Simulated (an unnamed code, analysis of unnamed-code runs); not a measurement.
## The vacancy V_Br (site 2) in Li6MgBr8 (Fm-3m) at charge +1

How does the lattice of Li6MgBr8 (Fm-3m) respond to V_Br (site 2) at charge +1, and which states lie at the filling edge? The model is a cell of 120 host atoms with 1 Br taken out.

Main program and level: unnamed code; plane-wave PAW DFT, PBEsol; relaxation and single points of a defect supercell at fixed charge in a uniform background.

## Step 1: The structure

The cell holds 119 atoms: 48 Li, 8 Mg and 63 Br. Cell: a = 15.340 Å, b = 15.340 Å, c = 15.340 Å, α = 60.0°, β = 60.0°, γ = 60.0°. It derives from Li6MgBr8 (space group Fm-3m). Nearest the centre at fractional (0.375, 0.375, 0.375): Li20 at 2.71 Å, Li33 at 2.71 Å, Li62 at 2.71 Å, Li46 at 2.71 Å, Li94 at 2.71 Å, Li75 at 2.71 Å, Br41 at 3.84 Å, Br12 at 3.84 Å. The cell carries charge +1.

Known beforehand: the electronic dielectric constant, 3.52, and the static one, 11.03, from a response run on this crystal (DFPT, PBEsol) at that run's own cell.

The cell's shortest repeat is 15.3 Å.

## Step 2: Relaxation, PBEsol

Random displacements of about 0.08 Å break the site symmetry at the start, so that the relaxation can reach a distorted minimum if there is one. Forces are taken at the zone centre alone. The cell holds 1 electron fewer than the neutral one, with a uniform background that keeps it neutral on the whole.

Input file qp1.relax_smeared/input.yaml:

```yaml
crystal:
  lattice:
    - [0.0, 5.42357296, 5.42357296]
    - [5.42357296, 0.0, 5.42357296]
    - [5.42357296, 5.42357296, 0.0]
  atoms:
    - { symbol: Li, position: [0.0, 0.5, 0.0] }
    - { symbol: Li, position: [0.5, 0.0, 0.0] }
    - { symbol: Li, position: [0.0, 0.5, 0.5] }
    - { symbol: Li, position: [0.5, 0.0, 0.5] }
    - { symbol: Li, position: [0.0, 0.0, 0.5] }
    - { symbol: Li, position: [0.5, 0.5, 0.0] }
    - { symbol: Mg, position: [0.0, 0.0, 0.0] }
    - { symbol: Br, position: [0.25, 0.25, 0.25] }
    - { symbol: Br, position: [0.75, 0.75, 0.75] }
    - { symbol: Br, position: [0.24494824, 0.75505176, 0.24494824] }
    - { symbol: Br, position: [0.24494824, 0.75505176, 0.75505176] }
    - { symbol: Br, position: [0.75505176, 0.24494824, 0.24494824] }
    - { symbol: Br, position: [0.75505176, 0.75505176, 0.24494824] }
    - { symbol: Br, position: [0.24494824, 0.24494824, 0.75505176] }
    - { symbol: Br, position: [0.75505176, 0.24494824, 0.75505176] }
  supercell: [2, 2, 2]
  defects: [{ vacancy: 8 }]
total_charge: 1
basis:
  ecutwfc: 420
  xc_grid: 2
hamiltonian:
  xc: pbesol
kpoints:
  mp_grid: { grid: [1, 1, 1] }
scf:
  occupations: { method: fermi_dirac, width: 0.01 }
  max_iter: 60
output:
  forces: true
  charged_corrections: { epsilon: 3.52, static_epsilon: 11.03 }
relax:
  f_tol: 0.01
  max_steps: 80
  random_displacement: { amplitude: 0.08, seed: 7 }
checkpoint:
  write: "../qp1.relax_smeared.run"
  compress: false
  write_wavefunctions: true
  write_every: 100000
```

Started as:

```bash
$ dft run input.yaml --threads 4 --pin off --max-ram 7536MiB --backend cpu --events-out ev --progress --plain --runs-dir out
```

Numbers of over 12 decimals in the logs are rounded to 6 here.

The program printed:

```text
[... repeated set-up lines and file paths are left out, and long positions are rounded to six places ...]
Engine: dft, x86_64-unknown-linux-gnu
Pseudopotentials: kind: paw
Pseudopotential: Li, paw, valence charge 3, recommended cutoff 420 eV (normal), Li.paw
Pseudopotential: Mg, paw, valence charge 10, recommended cutoff 420 eV (normal), Mg.paw
Pseudopotential: Br, paw, valence charge 7, recommended cutoff 420 eV (normal), Br.paw
Functional definition: PBEsol
  exchange = pbesol_x
  correlation = pbesol_c
Crystal: 119 atoms, lattice volume = 2552.563 Å³
Basis set: ecut = 420 eV, 49805 PW (Γ), exchange–correlation on 216×216×216 points (8 copies of the dense FFT grid, shifted against one another)
Bands: 451, of which v1, the nominal top of the filled ones, is band 332 counted from 1 (331 counted from 0)
Symmetry: 1 space group operations
k-points: 1
Non-local potential: Li, projectors of the file, l = 0: 3, l = 1: 2, l = 2: 1
Non-local potential: Mg, projectors of the file, l = 0: 3, l = 1: 2, l = 2: 1
Non-local potential: Br, projectors of the file, l = 0: 2, l = 1: 2, l = 2: 2
PAW form: soft (Blöchl's): semilocal exchange-correlation on the pseudo side does not see the compensation charge
PAW frozen core: Mg, regenerated for the run's functional, and the local potential with it (the file was generated under x = pbe(κ = 0.804, μ = 0.219515), c = pbe(β = 0.066725))
PAW frozen core: Br, regenerated for the run's functional, and the local potential with it (the file was generated under x = pbe(κ = 0.804, μ = 0.219515), c = pbe(β = 0.066725))
PAW one-centre angular grid: Li, 110 points (default); XC on 64 Gauss nodes
PAW one-centre angular grid: Mg, 110 points (default); XC on 64 Gauss nodes
PAW one-centre angular grid: Br, 110 points (default); XC on 64 Gauss nodes
Initial density: superposition of atomic densities (neutral atoms scaled as one to the charged cell's electrons: chi_scale 0, normalization atom), corrected by the library's trained network
Initial wavefunctions: pseudopotential atomic-orbital guess
Functional: x = pbesol(κ = 0.804, μ = 0.123457), c = pbesol(β = 0.046)
SCF iter   1: F=—  HF=-197623.836110 eV  |F-HF|=—  |Δ(HF+E_count)|=         —  Δρ=1.72e-3  dr2=2.31e-1  ethr=1.77e-3  ⟨swp⟩=9.0  Hψ=2062  notcnv=0  defer=103
preconditioner: auto → Resta (q_TF=auto, 2.180 Å⁻¹)  ε∞=3.0  [insulator: Δε(μ)=3.068 eV  Ē_g=11.748 eV  σ=0.010 eV  W_gap=1.00  n_scr=458 (ndim 8)  ℏωp=16.5 eV  f_vac=0.013  D(μ)=0.00/eV (n_scr^D=0)  ε∞_Penn≈3.0]
SCF iter   2: F=—  HF=-197623.793743 eV  |F-HF|=—  |Δ(HF+E_count)|=   4.24e-2  Δρ=9.99e-4  dr2=6.89e-2  ethr=3.48e-5  ⟨swp⟩=3.0  Hψ=747  notcnv=0  defer=114
SCF iter   3: F=—  HF=-197623.786347 eV  |F-HF|=—  |Δ(HF+E_count)|=   7.40e-3  Δρ=2.91e-4  dr2=5.79e-3  ethr=1.04e-5  ⟨swp⟩=6.0  Hψ=676  notcnv=0  defer=114
SCF iter   4: F=—  HF=-197623.788731 eV  |F-HF|=—  |Δ(HF+E_count)|=   2.38e-3  Δρ=1.11e-4  dr2=1.08e-3  ethr=8.72e-7  ⟨swp⟩=3.0  Hψ=532  notcnv=0  defer=114
SCF iter   5: F=—  HF=-197623.790564 eV  |F-HF|=—  |Δ(HF+E_count)|=   1.83e-3  Δρ=3.80e-5  dr2=9.83e-5  ethr=1.63e-7  ⟨swp⟩=3.0  Hψ=781  notcnv=0  defer=114
SCF iter   6: F=—  HF=-197623.790833 eV  |F-HF|=—  |Δ(HF+E_count)|=   2.69e-4  Δρ=1.24e-5  dr2=1.05e-5  ethr=1.48e-8  ⟨swp⟩=3.0  Hψ=667  notcnv=0  defer=114
SCF iter   7: F=-197623.790861 eV  HF=-197623.790861 eV  |F-HF|=6.39e-7  |Δ(HF+E_count)|=   2.77e-5  Δρ=3.25e-6  dr2=6.36e-7  ethr=3.77e-10  ⟨swp⟩=5.0  Hψ=1398  notcnv=0
SCF 1 converged in 7 iterations: F = -197623.790861 eV  dr2 = 6.36e-7
  greatest PAW one-centre occupation: 1.000 electrons in one spin orbital (limit 2), on the Mg atom at site 110 (counted from 0), in its partial waves of l = 0
relax step   1: F+E_penalty+E_count = -197623.79086141 eV  Δ(F+E_penalty+E_count) = +0.000e0 eV  max|allowed force component| = 7.819e-1 eV/Å  Δτ_max = 0.0000 Å  (7 SCF iters, dr2 threshold 2.50e-6 eV, accepted)
[... the SCF cycles and remarks between the steps are left out from here to the last step ...]
relax step   2: F+E_penalty+E_count = -197625.19717853 eV  Δ(F+E_penalty+E_count) = -1.406e0 eV  max|allowed force component| = 2.725e-1 eV/Å  Δτ_max = 0.1949 Å  (6 SCF iters, dr2 threshold 3.82e-5 eV, accepted)
relax step   3: F+E_penalty+E_count = -197625.46481596 eV  Δ(F+E_penalty+E_count) = -2.676e-1 eV  max|allowed force component| = 2.579e-2 eV/Å  Δτ_max = 0.1419 Å  (6 SCF iters, dr2 threshold 4.64e-6 eV, accepted)
SCF iter   1: F=—  HF=-197625.467794 eV  |F-HF|=—  |Δ(HF+E_count)|=         —  Δρ=4.91e-4  dr2=4.83e-3  ethr=7.33e-6  ⟨swp⟩=5.0  Hψ=1115  notcnv=0  defer=112
SCF iter   2: F=—  HF=-197625.467342 eV  |F-HF|=—  |Δ(HF+E_count)|=   4.52e-4  Δρ=2.51e-4  dr2=1.13e-3  ethr=7.27e-7  ⟨swp⟩=3.0  Hψ=859  notcnv=0  defer=112
SCF iter   3: F=—  HF=-197625.467337 eV  |F-HF|=—  |Δ(HF+E_count)|=   5.50e-6  Δρ=2.70e-5  dr2=2.24e-5  ethr=1.71e-7  ⟨swp⟩=2.0  Hψ=617  notcnv=0  defer=112
SCF iter   4: F=—  HF=-197625.467500 eV  |F-HF|=—  |Δ(HF+E_count)|=   1.63e-4  Δρ=6.66e-6  dr2=1.46e-6  ethr=3.37e-9  ⟨swp⟩=2.0  Hψ=594  notcnv=0  defer=112
SCF iter   5: F=—  HF=-197625.467502 eV  |F-HF|=—  |Δ(HF+E_count)|=   2.56e-6  Δρ=1.55e-6  dr2=1.52e-7  ethr=1.51e-11  ⟨swp⟩=5.0  Hψ=1576  notcnv=0
SCF iter   6: F=-197625.467503 eV  HF=-197625.467503 eV  |F-HF|=7.15e-8  |Δ(HF+E_count)|=   3.37e-7  Δρ=4.87e-7  dr2=2.09e-8  ethr=1.51e-11  ⟨swp⟩=4.0  Hψ=1150  notcnv=0
SCF 4 converged in 6 iterations: F = -197625.467503 eV  dr2 = 2.09e-8
relax step   4: F+E_penalty+E_count = -197625.46750260 eV  Δ(F+E_penalty+E_count) = -2.687e-3 eV  max|allowed force component| = 4.642e-3 eV/Å  Δτ_max = 0.0134 Å  (6 SCF iters, accepted)
NSCF: frozen V_eff on 1 k-points
the band table was solved once a step of the walk had ended and its energy, with any forces and stress, was formed, with the checks that follow a solve (2213 applications of the Hamiltonian). They found nothing against the state; [...]
SCF converged after 6 iterations
Free energy (F): -197625.467503 eV
Harris-Foulkes:  -197625.467503 eV  (|F-HF|=7.15e-8)
Internal energy: -197625.467503 eV  (E = F + TS)
E sigma→0 (E₀):  -197625.467503 eV
Fermi energy:    4.550719 eV
--- Per-component energies (eV) ---
  E_band       = -7992.112186
  E_kinetic    = 10101.606407
  E_local      = -34585.440559  (includes V_loc(G=0)·N_el)
  E_nonlocal   = 3627.675169
  E_hartree    = 10968.603699
  E_xc         = -17258.823785
  E_vxc        = -7556.419595  (∫ρ·V_xc dr)
  E_paw        = -141971.408380  (= ΣΔE_a)
  E_vpaw       = -1516.744877  (= ΣTr[D̂ρ^β])
  E_aug_tail   = 0.000686  (compensation charges beyond the density's cutoff)
  E_ewald      = -28513.964668
  E_core_change = 6.283929  (= ΣΔE_core)
  E_smearing   = -0.000000  (= −TS)
  E_closure    = -0.000000  (closes the sum)
  E_deformation_potential = 10.654750  (in the stress; not in F)
  Σ components = -197625.467503   (vs F -197625.467503, Δ=0.00e0)
--- Forces (eV/Å), atoms counted from 1 ---
  atom   1  Li    -0.00046742    -0.00078350     0.00032593
  atom   2  Li    -0.00109227    -0.00044526     0.00055097
  [... 7 atoms left out ...]
  atom  10  Br     0.00155002    -0.00096226    -0.00013664
  [... 9 atoms left out ...]
  atom  20  Li     0.00098752     0.00118519     0.00124264
  [... 3 atoms left out ...]
  atom  24  Br    -0.00066479    -0.00036131     0.00121497
  [... 2 atoms left out ...]
  atom  27  Br     0.00054195    -0.00060705     0.00117274
  [... 5 atoms left out ...]
  atom  33  Li    -0.00096123     0.00085098    -0.00128860
  [... 9 atoms left out ...]
  atom  43  Br     0.00081146    -0.00081177    -0.00013680
  [... 2 atoms left out ...]
  atom  46  Li    -0.00136124    -0.00008268     0.00023218
  [... 15 atoms left out ...]
  atom  62  Li     0.00232535    -0.00014700    -0.00012888
  [... 12 atoms left out ...]
  atom  75  Li     0.00024571    -0.00123966     0.00096275
  [... 18 atoms left out ...]
  atom  94  Li    -0.00042352     0.00033207    -0.00236662
  [... 25 atoms left out ...]
  max |Σ_I F_I| component: 1.93e-5 eV/Å
--- Charged-cell corrections in eV (Makov–Payne, q = +1.000 e, ε = 11.030) ---
  F (periodic)     = -197625.467503  (uncorrected; the corrections below are reported, never added to it)
  E_corr1          = +0.137952  (monopole, q²α_M/2εL)
  F Makov-Payne    = -197625.329551  (F + E_corr1; no measured alignment; for a localised charge, not one spread in a band: unchecked)
  no potential alignment in this run, which stands beside a crystal: run the host's input off dft write-host-input, and read the two finished runs by dft place-levels (neither reads a slab, a wire or a sheet, whose cell leaves a vacuum)
--- Band table (eV) ---
  k-point 0: bands = ["-71.4100", "-71.4099", "-71.4096", "-71.4095", [... 443 left out ...] "11.0974", "11.0975", "11.0976", "11.1134"]
--- Relaxed structure (4 steps of the walk, 4 accepted, 0 SCFs on fresh bases) ---
  F+E_penalty+E_count = -197625.46750260 eV   max|allowed force component| = 4.642e-3 eV/Å
  atoms:
    - { symbol: Li, position: [0.000238, 0.249739, 0.000626] }
    - { symbol: Li, position: [0.249299, 0.000691, 0.000588] }
    [... 7 atoms left out ...]
    - { symbol: Br, position: [0.128270, 0.376954, 0.376780] }
    [... 9 atoms left out ...]
    - { symbol: Li, position: [0.236346, 0.236739, 0.513352] }
    [... 3 atoms left out ...]
    - { symbol: Br, position: [0.128206, 0.376884, 0.618236] }
    [... 2 atoms left out ...]
    - { symbol: Br, position: [0.376524, 0.376854, 0.618281] }
    [... 5 atoms left out ...]
    - { symbol: Li, position: [0.236400, 0.513792, 0.236584] }
    [... 9 atoms left out ...]
    - { symbol: Br, position: [0.128303, 0.618239, 0.376853] }
    [... 2 atoms left out ...]
    - { symbol: Li, position: [0.236343, 0.513553, 0.513656] }
    [... 15 atoms left out ...]
    - { symbol: Li, position: [0.513414, 0.236681, 0.236603] }
    [... 12 atoms left out ...]
    - { symbol: Li, position: [0.513239, 0.236643, 0.513586] }
    [... 18 atoms left out ...]
    - { symbol: Li, position: [0.513309, 0.513697, 0.236554] }
    [... 25 atoms left out ...]
```

Elapsed: 61 s, on 4 threads of Intel Xeon Platinum 8488C (Sapphire Rapids), shared host; peak memory 3.7 GiB; 3.8 min of CPU time.

The steps of the relaxation:

| step | energy less that of the first step (eV) | largest force component (eV/Å) |
| --- | --- | --- |
| 1 | 0.0000 | 0.7819 |
| 2 | -1.4063 | 0.2725 |
| 3 | -1.6740 | 0.0258 |
| 4 | -1.6766 | 0.0046 |

The atoms that moved most (Å, from the sites as typed, ahead of the random displacement, the mean shift of all atoms taken out):

| atom | dx | dy | dz | length |
| --- | --- | --- | --- | --- |
| Li62 | -0.293 | 0.001 | 0.001 | 0.293 |
| Li94 | 0.000 | 0.000 | 0.293 | 0.293 |
| Li20 | -0.002 | -0.002 | -0.292 | 0.292 |
| Li75 | -0.001 | 0.292 | -0.002 | 0.292 |
| Li46 | 0.292 | 0.001 | -0.001 | 0.292 |
| Li33 | 0.001 | -0.292 | 0.002 | 0.292 |
| Br44 | -0.057 | -0.017 | -0.058 | 0.083 |
| Br70 | -0.018 | -0.056 | -0.058 | 0.082 |

The largest force component ends at 0.0046 eV/Å, within the tolerance of 0.01 eV/Å. The energy fell by 1.68 eV, counted from the randomly displaced start.

The atoms nearest to the centre after the run:

| atom | distance (Å) |
| --- | --- |
| Li62 | 3.002 |
| Li75 | 3.003 |
| Li20 | 3.004 |
| Li94 | 3.005 |
| Li33 | 3.005 |
| Li46 | 3.007 |
| Br14 | 3.753 |
| Br73 | 3.754 |
| Br12 | 3.754 |
| Br69 | 3.754 |
| Br70 | 3.754 |
| Br26 | 3.755 |
| Br44 | 3.756 |
| Br10 | 3.756 |
| Br41 | 3.757 |
| Br43 | 3.758 |

(Continued in part 2 of 2.)

[Logs are printed without paths, hosts, clocks, repeated set-up lines and the standing remarks that a program may print on its own settings, such as how far it seeks lower states.]

[Hosts, paths, dates, database ids (printed as entryN), source tags and the programs' standing remarks are cut or masked in the printed files.]

[A defect's name tells the site on which it was built; relaxed atoms can leave that site.]

[For some hosts the program warned that the k-mesh of the response run may be too coarse for force constants and the static dielectric constant; such warnings are not shown here.]
